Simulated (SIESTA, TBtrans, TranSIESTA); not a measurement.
# Green-function transport: 1,7-heptanediamine between two Au chains, part 2 of 3

The experiment to be met: break-junction conductances of alkanediamines with 2 to 8 carbon atoms on gold decay with β = 0.91 ± 0.03 per methylene group (Single-molecule circuits with well-defined molecular conductance (2006), arXiv cond-mat/0603281). Wanted: T(E) and the current-voltage curve of 1,7-heptanediamine between two Au chains. The current runs along the third cell vector; the first and last atoms are layers of the leads.

SIESTA 5.4.2, TranSIESTA 5.4.2 and TBtrans 5.4.2; PBE, numerical atomic orbitals (DZP), PseudoDojo norm-conserving files converted to PSML; Green functions with half-infinite leads (the session's first sound run).

So far, transmission at the Fermi level: step 4 (transmission at zero bias) 7.5e-5; step 6 (bias 0.2 V) 6.7e-5. Also open channels of the lead: step 4 1.000.

## 8. Transmission and current under bias, case first run, bias 0.4 V

This step: PBE, numerical atomic orbitals (DZP), PseudoDojo norm-conserving files converted to PSML; open system by non-equilibrium Green functions (TBtrans 5.4.2).

Contents of TBT.fdf:

```
TS.Voltage 0.4 eV
%block TBT.k
  1 0 0 0.0
  0 1 0 0.0
  0 0 1 0.0
%endblock TBT.k
%block TBT.Contour.line
  from -2.0125 eV to 2.0125 eV
  delta 0.025 eV
  method mid-rule
%endblock TBT.Contour.line
TBT.T.Bulk true
TBT.DOS.Gf true
TBT.T.Eig 3
TBT.Elecs.Eta 0.0001 eV
TBT.DOS.A true
TBT.Current.Orb true
%include DEV.fdf
```

On the command line:

```bash
$ OMP_NUM_THREADS=1 mpirun -n 4 tbtrans TBT.fdf > main.tbt0.4.out
```

It took 3.3 s on 4 MPI ranks of Arm Neoverse N1, shared host; peak memory 0.25 GiB.

One spin; bias 0.4 V. Table of transmission by energy, zero at the mean Fermi level:

```csv
energy (eV),transmission
-2.000,0.00372
-1.825,0.00560
-1.800,0.00541
-1.600,0.00188
-1.400,7.9e-4
-1.200,4.3e-4
-1.000,3.0e-4
-0.800,2.1e-4
-0.600,1.6e-4
-0.400,1.2e-4
-0.200,9.8e-5
0.000,7.0e-5
0.200,5.6e-5
0.400,4.2e-5
0.600,3.2e-5
0.800,2.5e-5
1.000,2.0e-5
1.200,1.6e-5
1.400,1.3e-5
1.600,1.1e-5
1.800,9.6e-6
2.000,8.2e-6
```

The current is 2.24 nA for both spins, so I/V is 7.2e-5 G0. TBtrans prints one spin, half of that.

## 9. Self-consistent junction under bias, case first run, bias 0.6 V

This step: PBE, numerical atomic orbitals (DZP), PseudoDojo norm-conserving files converted to PSML; open system by non-equilibrium Green functions (TranSIESTA 5.4.2).

The bias moves on to 0.6 V from the last converged density.

Contents of DEV.fdf:

```
SystemLabel DEV
NumberOfAtoms 37
NumberOfSpecies 4
%block ChemicalSpeciesLabel
  1 79 Au
  2 1 H
  3 7 N
  4 6 C
%endblock ChemicalSpeciesLabel
LatticeConstant 1.0 Ang
%block LatticeVectors
  10.609207 0.000000 0.000000
  0.000000 10.901549 0.000000
  0.000000 0.000000 36.694415
%endblock LatticeVectors
AtomicCoordinatesFormat Ang
%block AtomicCoordinatesAndAtomicSpecies
  5.304603 5.450774 1.300000 1
  5.304603 5.450774 3.900000 1
  5.304603 5.450774 6.500000 1
  5.304603 5.450774 9.100000 1
  5.304603 5.450774 11.700000 1
  6.297013 4.248689 12.539692 2
  4.991410 3.711702 13.356658 2
  5.729062 4.414882 13.369390 3
  7.012154 3.250004 14.544499 2
  7.357228 4.985526 14.547891 2
  6.551450 4.243836 14.561093 4
  5.702728 4.412083 15.820213 4
  5.234779 5.404705 15.822530 2
  4.891596 3.672938 15.824030 2
  7.359207 4.984150 17.084077 2
  6.549040 4.244782 17.084078 4
  7.016552 3.252577 17.084200 2
  4.892454 3.673131 18.347207 2
  5.702703 4.412372 18.347208 4
  5.235272 5.404585 18.347208 2
  7.016552 3.252575 19.610214 2
  6.549038 4.244781 19.610337 4
  7.359205 4.984149 19.610341 2
  4.891596 3.672930 20.870384 2
  5.234773 5.404698 20.871885 2
  5.702725 4.412078 20.874202 4
  6.551446 4.243832 22.133323 4
  7.357225 4.985522 22.146523 2
  7.012150 3.250000 22.149919 2
  5.729059 4.414881 23.325025 3
  4.991403 3.711704 23.337756 2
  6.297008 4.248685 24.154724 2
  5.304603 5.450774 24.994415 1
  5.304603 5.450774 27.594415 1
  5.304603 5.450774 30.194415 1
  5.304603 5.450774 32.794415 1
  5.304603 5.450774 35.394415 1
%endblock AtomicCoordinatesAndAtomicSpecies
XC.Functional GGA
XC.Authors PBE
PAO.BasisSize DZP
PAO.EnergyShift 0.01 Ry
PAO.SplitNorm 0.15
Mesh.Cutoff 300 Ry
ElectronicTemperature 300 K
Spin non-polarized
MaxSCFIterations 120
SCF.MustConverge true
SCF.DM.Tolerance 0.002
SCF.H.Tolerance 0.03 eV
TS.SCF.DM.Tolerance 0.0001
TS.SCF.H.Tolerance 3.675e-04 Ry
SCF.Mixer.Method Pulay
SCF.Mixer.Weight 0.1
SCF.Mixer.History 4
WriteMullikenPop 1
%block kgrid.MonkhorstPack
  1 0 0 0.0
  0 1 0 0.0
  0 0 5 0.0
%endblock kgrid.MonkhorstPack
%block TS.Elecs
  Left
  Right
%endblock TS.Elecs
%block TS.Elec.Left
  HS ELEC.TSHS
  DM-init bulk
  chemical-potential Left
  semi-inf-direction -A3
  electrode-position 1
  bulk true
  Eta 0.0001 eV
  Out-of-core true
  tbt.Out-of-core false
%endblock TS.Elec.Left
%block TS.Elec.Right
  HS ELEC.TSHS
  DM-init bulk
  chemical-potential Right
  semi-inf-direction +A3
  electrode-position end -1
  bulk true
  Eta 0.0001 eV
  Out-of-core true
  tbt.Out-of-core false
%endblock TS.Elec.Right
%block TS.ChemPots
  Left
  Right
%endblock TS.ChemPots
%block TS.ChemPot.Left
  mu V/2
  contour.eq
    begin
      C-Left
      T-Left
    end
%endblock TS.ChemPot.Left
%block TS.Contour.C-Left
  part circle
  from -130.0 eV + V/2 to -10 kT + V/2
  points 40
  method g-legendre
%endblock TS.Contour.C-Left
%block TS.Contour.T-Left
  part tail
  from prev to inf
  points 10
  method g-fermi
%endblock TS.Contour.T-Left
%block TS.ChemPot.Right
  mu -V/2
  contour.eq
    begin
      C-Right
      T-Right
    end
%endblock TS.ChemPot.Right
%block TS.Contour.C-Right
  part circle
  from -130.0 eV - V/2 to -10 kT - V/2
  points 40
  method g-legendre
%endblock TS.Contour.C-Right
%block TS.Contour.T-Right
  part tail
  from prev to inf
  points 10
  method g-fermi
%endblock TS.Contour.T-Right
TS.Elecs.Neglect.Principal true
TS.Contours.Eq.Pole 2.5 eV
%block TS.Contours.nEq
  neq
%endblock TS.Contours.nEq
%block TS.Contour.nEq.neq
  part line
  from -|V|/2 - 5 kT to |V|/2 + 5 kT
  delta 0.02 eV
  method mid-rule
%endblock TS.Contour.nEq.neq
SaveElectrostaticPotential true
DM.UseSaveDM true
SolutionMethod transiesta
TS.Voltage 0.6 eV
TS.SCF.dQ.Converge false
TS.Contours.nEq.Eta 0.005 eV
```

On the command line:

```bash
$ OMP_NUM_THREADS=1 mpirun -n 4 siesta DEV.fdf > main.scf0.6.out
```

The job ended after 30 s (4 MPI ranks; peak memory 1.4 GiB).

Electrostatic, mean over the points within 1.5 Å of the atoms' projections. Potential energy less that at 0 V, bias 0.6 V against z:

z (Å), potential energy less that at 0 V, bias 0.6 V (eV) and a bar from the least value:
```
        0      0.300 ##############################
        1      0.295 ##############################
        2      0.290 #############################
        3      0.285 #############################
        4      0.280 #############################
        5      0.277 #############################
        6      0.274 #############################
        7      0.274 #############################
        8      0.272 #############################
        9      0.272 #############################
       10      0.268 ############################
       11      0.254 ############################
       12      0.227 ##########################
       13      0.198 #########################
       14      0.162 #######################
       15      0.123 #####################
       16      0.085 ###################
       17      0.048 #################
       18      0.012 ################
       19     -0.024 ##############
       20     -0.061 ############
       21     -0.097 ##########
       22     -0.135 ########
       23     -0.174 ######
       24     -0.207 #####
       25     -0.234 ###
       26     -0.260 ##
       27     -0.270 #
       28     -0.272 #
       29     -0.273 #
       30     -0.274 #
       31     -0.275 #
       32     -0.279 #
       33     -0.283 #
       34     -0.288 #
       35     -0.293 
       36     -0.298
```

The open region is not held to a fixed charge; it ends 0.20 electron under neutrality, which is much: levels can be shifted.

## 10. Transmission and current under bias, case first run, bias 0.6 V

This step: PBE, numerical atomic orbitals (DZP), PseudoDojo norm-conserving files converted to PSML; open system by non-equilibrium Green functions (TBtrans 5.4.2).

TBT.fdf, as its differences from that of step 8:

```diff
@@ -1,2 +1,2 @@
-TS.Voltage 0.4 eV
+TS.Voltage 0.6 eV
 %block TBT.k
```

On the command line:

```bash
$ OMP_NUM_THREADS=1 mpirun -n 4 tbtrans TBT.fdf > main.tbt0.6.out
```

It took 3.3 s on 4 MPI ranks; peak memory 0.25 GiB.

One spin; bias 0.6 V. Table of transmission by energy, zero at the mean Fermi level:

energy (eV), log10 transmission and a bar from the least value:
```
   -2.000       -2.6 ############################
   -1.800       -2.5 #############################
   -1.750       -2.4 ##############################
   -1.600       -2.7 ############################
   -1.400       -3.1 #######################
   -1.200       -3.3 ####################
   -1.000       -3.5 ##################
   -0.800       -3.7 ################
   -0.600       -3.8 ###############
   -0.400       -4.0 #############
   -0.200       -4.0 ############
    0.000       -4.1 ###########
    0.200       -4.3 #########
    0.400       -4.4 ########
    0.600       -4.5 #######
    0.800       -4.6 ######
    1.000       -4.7 ####
    1.200       -4.8 ###
    1.400       -4.9 ##
    1.600       -4.9 ##
    1.800       -5.0 #
    2.000       -5.1
```

The current is 3.39 nA for both spins, so I/V is 7.3e-5 G0. TBtrans prints one spin, half of that.

## 11. Transmission and current under bias, case first run, bias 0.8 V

The self-consistent run for this step, of the same form as before, is left out; it ended after 8 cycles with 0.20 electron out of balance.

TBT.fdf, as its differences from that of step 10:

```diff
@@ -1,2 +1,2 @@
-TS.Voltage 0.6 eV
+TS.Voltage 0.8 eV
 %block TBT.k
```

On the command line:

```bash
$ OMP_NUM_THREADS=1 mpirun -n 4 tbtrans TBT.fdf > main.tbt0.8.out
```

Run time: 3.3 s. Hardware: 4 MPI ranks; peak memory 0.25 GiB.

One spin; bias 0.8 V. Table of transmission by energy, zero at the mean Fermi level:

energy (eV), log10 transmission and a bar from the least value:
```
   -2.000       -2.3 ##############################
   -1.900       -2.9 #######################
   -1.800       -2.8 ########################
   -1.700       -2.6 ##########################
   -1.650       -2.6 ###########################
   -1.600       -2.6 ##########################
   -1.500       -2.8 ########################
   -1.400       -3.0 ######################
   -1.300       -3.2 ####################
   -1.200       -3.3 ###################
   -1.100       -3.4 ##################
   -1.000       -3.5 #################
   -0.900       -3.6 ################
   -0.800       -3.6 ###############
   -0.700       -3.7 ###############
   -0.600       -3.8 #############
   -0.500       -3.9 ############
   -0.400       -3.9 ############
   -0.300       -4.0 ############
   -0.200       -4.0 ###########
   -0.100       -4.1 ###########
    0.000       -4.1 ##########
    0.100       -4.2 #########
    0.200       -4.3 ########
    0.300       -4.4 ########
    0.400       -4.4 ########
    0.500       -4.4 #######
    0.600       -4.5 ######
    0.700       -4.5 ######
    0.800       -4.6 #####
    0.900       -4.6 #####
    1.000       -4.7 ####
    1.100       -4.7 ####
    1.200       -4.8 ###
    1.300       -4.8 ###
    1.400       -4.9 ##
    1.500       -4.9 ##
    1.600       -4.9 ##
    1.700       -5.0 #
    1.800       -5.0 #
    1.900       -5.0 
    2.000       -5.1
```

The current is 4.56 nA for both spins, so I/V is 7.4e-5 G0. TBtrans prints one spin, half of that.

## 12. Transmission and current under bias, case first run, bias 1 V

TBT.fdf, as its differences from that of step 11:

```diff
@@ -1,2 +1,2 @@
-TS.Voltage 0.8 eV
+TS.Voltage 1.0 eV
 %block TBT.k
```

On the command line:

```bash
$ OMP_NUM_THREADS=1 mpirun -n 4 tbtrans TBT.fdf > main.tbt1.out
```

Elapsed: 3.3 s, on 4 MPI ranks; peak memory 0.25 GiB.

One spin; bias 1 V. The transmission by energy, zero at the mean Fermi level:

```csv
energy (eV),transmission
-2.000,0.00163
-1.950,0.0580
-1.900,0.00218
-1.800,9.1e-4
-1.700,0.00132
-1.600,0.00217
-1.500,0.00187
-1.400,0.00120
-1.300,8.0e-4
-1.200,5.4e-4
-1.100,4.2e-4
-1.000,3.3e-4
-0.900,2.7e-4
-0.800,2.3e-4
-0.700,1.8e-4
-0.600,1.4e-4
-0.500,1.3e-4
-0.400,1.2e-4
-0.300,1.0e-4
-0.200,8.7e-5
-0.100,7.8e-5
0.000,6.9e-5
0.100,6.1e-5
0.200,5.4e-5
0.300,4.5e-5
0.400,3.9e-5
0.500,3.8e-5
0.600,3.3e-5
0.700,2.9e-5
0.800,2.6e-5
0.900,2.3e-5
1.000,2.1e-5
1.100,1.9e-5
1.200,1.7e-5
1.300,1.5e-5
1.400,1.4e-5
1.500,1.3e-5
1.600,1.2e-5
1.700,1.1e-5
1.800,9.7e-6
1.900,9.0e-6
2.000,8.2e-6
```

The current is 5.75 nA for both spins, so I/V is 7.4e-5 G0. TBtrans prints one spin, half of that.

## 13. Current against voltage, case first run

This step: PBE, numerical atomic orbitals (DZP), PseudoDojo norm-conserving files converted to PSML; open system by non-equilibrium Green functions (SIESTA post-processed).

The currents of all voltages are gathered, beside the estimate that a fixed zero-bias T(E) would give.

The current through one cell, both spins by bias:

```csv
bias (V),self-consistent (nA),from the zero-bias transmission (nA)
0.000,0,0
0.200,1.09,1.14
0.400,2.24,2.19
0.600,3.39,3.36
0.800,4.56,4.64
1.000,5.75,6.00
```

## 14. The open system under bias, case bias reversed, bias -0.2 V

This step: PBE, numerical atomic orbitals (DZP), PseudoDojo norm-conserving files converted to PSML; open system by non-equilibrium Green functions (TranSIESTA 5.4.2).

The bias is reversed, starting again from a zero-bias density: -0.2 V.

DEV.fdf, as its differences from that of step 9:

```diff
@@ -162,3 +162,3 @@
 SolutionMethod transiesta
-TS.Voltage 0.6 eV
+TS.Voltage -0.2 eV
 TS.SCF.dQ.Converge false
```

On the command line:

```bash
$ OMP_NUM_THREADS=1 mpirun -n 4 siesta DEV.fdf > reverse.scf-0.2.out
```

The job ended after 29 s (4 MPI ranks; peak memory 1.5 GiB).

Electrostatic, mean over the points within 1.5 Å of the atoms' projections. Potential energy less that at 0 V, bias -0.2 V against z:

```csv
z (Å),"potential energy less that at 0 V, bias -0.2 V (eV)"
0,-0.100
1,-0.0982
2,-0.0966
3,-0.0949
4,-0.0934
5,-0.0920
6,-0.0911
7,-0.0909
8,-0.0901
9,-0.0901
10,-0.0888
11,-0.0839
12,-0.0752
13,-0.0656
14,-0.0539
15,-0.0409
16,-0.0282
17,-0.0160
18,-0.00399
19,0.00812
20,0.0203
21,0.0327
22,0.0454
23,0.0583
24,0.0694
25,0.0787
26,0.0872
27,0.0907
28,0.0910
29,0.0914
30,0.0916
31,0.0920
32,0.0930
33,0.0944
34,0.0960
35,0.0976
36,0.0993
```

The open region is not held to a fixed charge; it ends 0.20 electron under neutrality, which is much: levels can be shifted.

## 15. Transmission and current under bias, case bias reversed, bias -0.2 V

This step: PBE, numerical atomic orbitals (DZP), PseudoDojo norm-conserving files converted to PSML; open system by non-equilibrium Green functions (TBtrans 5.4.2).

TBT.fdf, as its differences from that of step 12:

```diff
@@ -1,2 +1,2 @@
-TS.Voltage 1.0 eV
+TS.Voltage -0.2 eV
 %block TBT.k
```

On the command line:

```bash
$ OMP_NUM_THREADS=1 mpirun -n 4 tbtrans TBT.fdf > reverse.tbt-0.2.out
```

Wall time 3.3 s (4 MPI ranks); peak memory 0.26 GiB.

One spin; bias -0.2 V. Transmission against energy, zero at the mean Fermi level:

energy (eV), log10 transmission and a bar from the least value:
```
   -2.000       -2.1 #############################
   -1.925       -2.0 ##############################
   -1.900       -2.0 ##############################
   -1.800       -2.2 ############################
   -1.700       -2.5 #########################
   -1.600       -2.8 ######################
   -1.500       -3.0 ####################
   -1.400       -3.1 ###################
   -1.300       -3.3 ##################
   -1.200       -3.4 #################
   -1.100       -3.5 ################
   -1.000       -3.5 ###############
   -0.900       -3.6 ##############
   -0.800       -3.7 #############
   -0.700       -3.7 #############
   -0.600       -3.8 ############
   -0.500       -3.8 ############
   -0.400       -3.9 ###########
   -0.300       -4.0 ###########
   -0.200       -4.1 ##########
   -0.100       -4.1 ##########
    0.000       -4.2 #########
    0.100       -4.2 #########
    0.200       -4.3 ########
    0.300       -4.3 #######
    0.400       -4.4 #######
    0.500       -4.4 ######
    0.600       -4.5 ######
    0.700       -4.6 #####
    0.800       -4.6 #####
    0.900       -4.7 ####
    1.000       -4.7 ####
    1.100       -4.7 ###
    1.200       -4.8 ###
    1.300       -4.8 ##
    1.400       -4.9 ##
    1.500       -4.9 ##
    1.600       -4.9 #
    1.700       -5.0 #
    1.800       -5.0 #
    1.900       -5.1 
    2.000       -5.1
```

The current is -1.09 nA for both spins, so I/V is 7.0e-5 G0. TBtrans prints one spin, half of that. By hand: Landauer's sum over the window from -0.1 to 0.1 eV: T at five even points is 8.2e-5, 6.9e-5, 6.7e-5, 7.2e-5, 6.5e-5, Simpson's rule gives a mean of 7.0e-5, and I ≈ 77.48 µS × 7.0e-5 × -0.2 V = -1.09 nA, with sharp Fermi edges.

## 16. Transmission and current under bias, case bias reversed, bias -0.4 V

TBT.fdf, as its differences from that of step 15:

```diff
@@ -1,2 +1,2 @@
-TS.Voltage -0.2 eV
+TS.Voltage -0.4 eV
 %block TBT.k
```

On the command line:

```bash
$ OMP_NUM_THREADS=1 mpirun -n 4 tbtrans TBT.fdf > reverse.tbt-0.4.out
```

It took 3.3 s on 4 MPI ranks; peak memory 0.26 GiB.

One spin; bias -0.4 V. Transmission against energy, zero at the mean Fermi level:

```csv
energy (eV),transmission
-2.000,0.00372
-1.900,0.00488
-1.825,0.00560
-1.800,0.00541
-1.700,0.00338
-1.600,0.00189
-1.500,0.00116
-1.400,7.9e-4
-1.300,5.9e-4
-1.200,4.3e-4
-1.100,3.5e-4
-1.000,3.0e-4
-0.900,2.5e-4
-0.800,2.1e-4
-0.700,1.8e-4
-0.600,1.6e-4
-0.500,1.4e-4
-0.400,1.2e-4
-0.300,9.8e-5
-0.200,9.8e-5
-0.100,8.4e-5
0.000,7.0e-5
0.100,5.8e-5
0.200,5.6e-5
0.300,4.8e-5
0.400,4.2e-5
0.500,3.7e-5
0.600,3.2e-5
0.700,2.8e-5
0.800,2.5e-5
0.900,2.2e-5
1.000,2.0e-5
1.100,1.8e-5
1.200,1.6e-5
1.300,1.5e-5
1.400,1.3e-5
1.500,1.2e-5
1.600,1.1e-5
1.700,1.0e-5
1.800,9.6e-6
1.900,8.9e-6
2.000,8.2e-6
```

The current is -2.24 nA for both spins, so I/V is 7.2e-5 G0. TBtrans prints one spin, half of that.

## 17. Self-consistent junction under bias, case bias reversed, bias -0.6 V

This step: PBE, numerical atomic orbitals (DZP), PseudoDojo norm-conserving files converted to PSML; open system by non-equilibrium Green functions (TranSIESTA 5.4.2).

The bias moves on to -0.6 V from the last converged density.

DEV.fdf, as its differences from that of step 14:

```diff
@@ -162,3 +162,3 @@
 SolutionMethod transiesta
-TS.Voltage -0.2 eV
+TS.Voltage -0.6 eV
 TS.SCF.dQ.Converge false
```

On the command line:

```bash
$ OMP_NUM_THREADS=1 mpirun -n 4 siesta DEV.fdf > reverse.scf-0.6.out
```

Elapsed: 31 s, on 4 MPI ranks; peak memory 1.4 GiB.

Electrostatic, mean over the points within 1.5 Å of the atoms' projections. Potential energy less that at 0 V, bias -0.6 V against z:

```csv
z (Å),"potential energy less that at 0 V, bias -0.6 V (eV)"
0,-0.300
1,-0.295
2,-0.290
3,-0.285
4,-0.280
5,-0.276
6,-0.274
7,-0.273
8,-0.272
9,-0.272
10,-0.268
11,-0.253
12,-0.226
13,-0.197
14,-0.162
15,-0.123
16,-0.0849
17,-0.0483
18,-0.0121
19,0.0242
20,0.0608
21,0.0977
22,0.136
23,0.174
24,0.208
25,0.235
26,0.261
27,0.271
28,0.272
29,0.274
30,0.275
31,0.276
32,0.279
33,0.283
34,0.288
35,0.293
36,0.298
```

The open region is not held to a fixed charge; it ends 0.20 electron under neutrality, which is much: levels can be shifted.

(Part 2 of 3 ends here.)

[Logs are printed without paths, hosts, clocks, repeated set-up lines and the standing remarks that a program may print on its own settings, such as how far it seeks lower states.]

[Hosts, paths, dates, database ids (printed as entryN), source tags and the programs' standing remarks are cut or masked in the printed files.]
